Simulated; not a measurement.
Planning a run of the program on ScHO2 (P6_3/mmc). The input:

```yaml
crystal:
  lattice:
    - [3.2335320624, 0.0, 0.0]
    - [-1.6167660312, 2.80032091, 0.0]
    - [0.0, 0.0, 9.062126]
  atoms:
    - { symbol: Sc, position: [0.0, 0.0, 0.5] }
    - { symbol: Sc, position: [0.0, 0.0, 0.0] }
    - { symbol: H, position: [0.66666667, 0.33333333, 0.75] }
    - { symbol: H, position: [0.33333333, 0.66666667, 0.25] }
    - { symbol: O, position: [0.66666667, 0.33333333, 0.615588] }
    - { symbol: O, position: [0.66666667, 0.33333333, 0.884412] }
    - { symbol: O, position: [0.33333333, 0.66666667, 0.115588] }
    - { symbol: O, position: [0.33333333, 0.66666667, 0.384412] }
kpoints:
  mp_grid: { grid: [6, 6, 2] }
hamiltonian:
  xc: r2scan
scf:
  occupations: { method: fixed }
gw:
  n_empty_bands: 86
  ecut_chi: 60.0
  qp_bands: [v1, c1]
  qp_kpoints: band_edges
  screening: { model: contour_deformation }
```

```sh
dft run input.yaml --threads 4 --pin off --max-ram 36864MiB --backend cpu --events-out ev --progress --plain --runs-dir out
```

Estimate wall time and host memory on 4 threads of Arm Neoverse V2, shared host.

It took 20 s; on shared hardware allow 10 s to 41 s. Peak host memory was 0.58 GiB. The sizes that set the cost: 2091 plane waves a state, 14 irreducible k points, 110 bands summed, 83 plane waves in the screening and 7 SCF cycles.

The screening grows as filled bands × empty bands × pairs of k points, times the square of the screening basis for the matrix.

[Paths, hosts, dates, memory and timing lines, banners, echoed tables and standing remarks are left out of the program output.]

[Logs are printed without paths, hosts, clocks, repeated set-up lines and the standing remarks that a program may print on its own settings, such as how far it seeks lower states.]

[Runs of the session that timed out or met a known fault of the program may be left out.]

[Cells called generated may have been cut or substituted from an entry of the Crystallography Open Database or the Materials Project.]

[Hosts, paths, dates, database ids (printed as entryN), source tags and the programs' standing remarks are cut or masked in the printed files.]
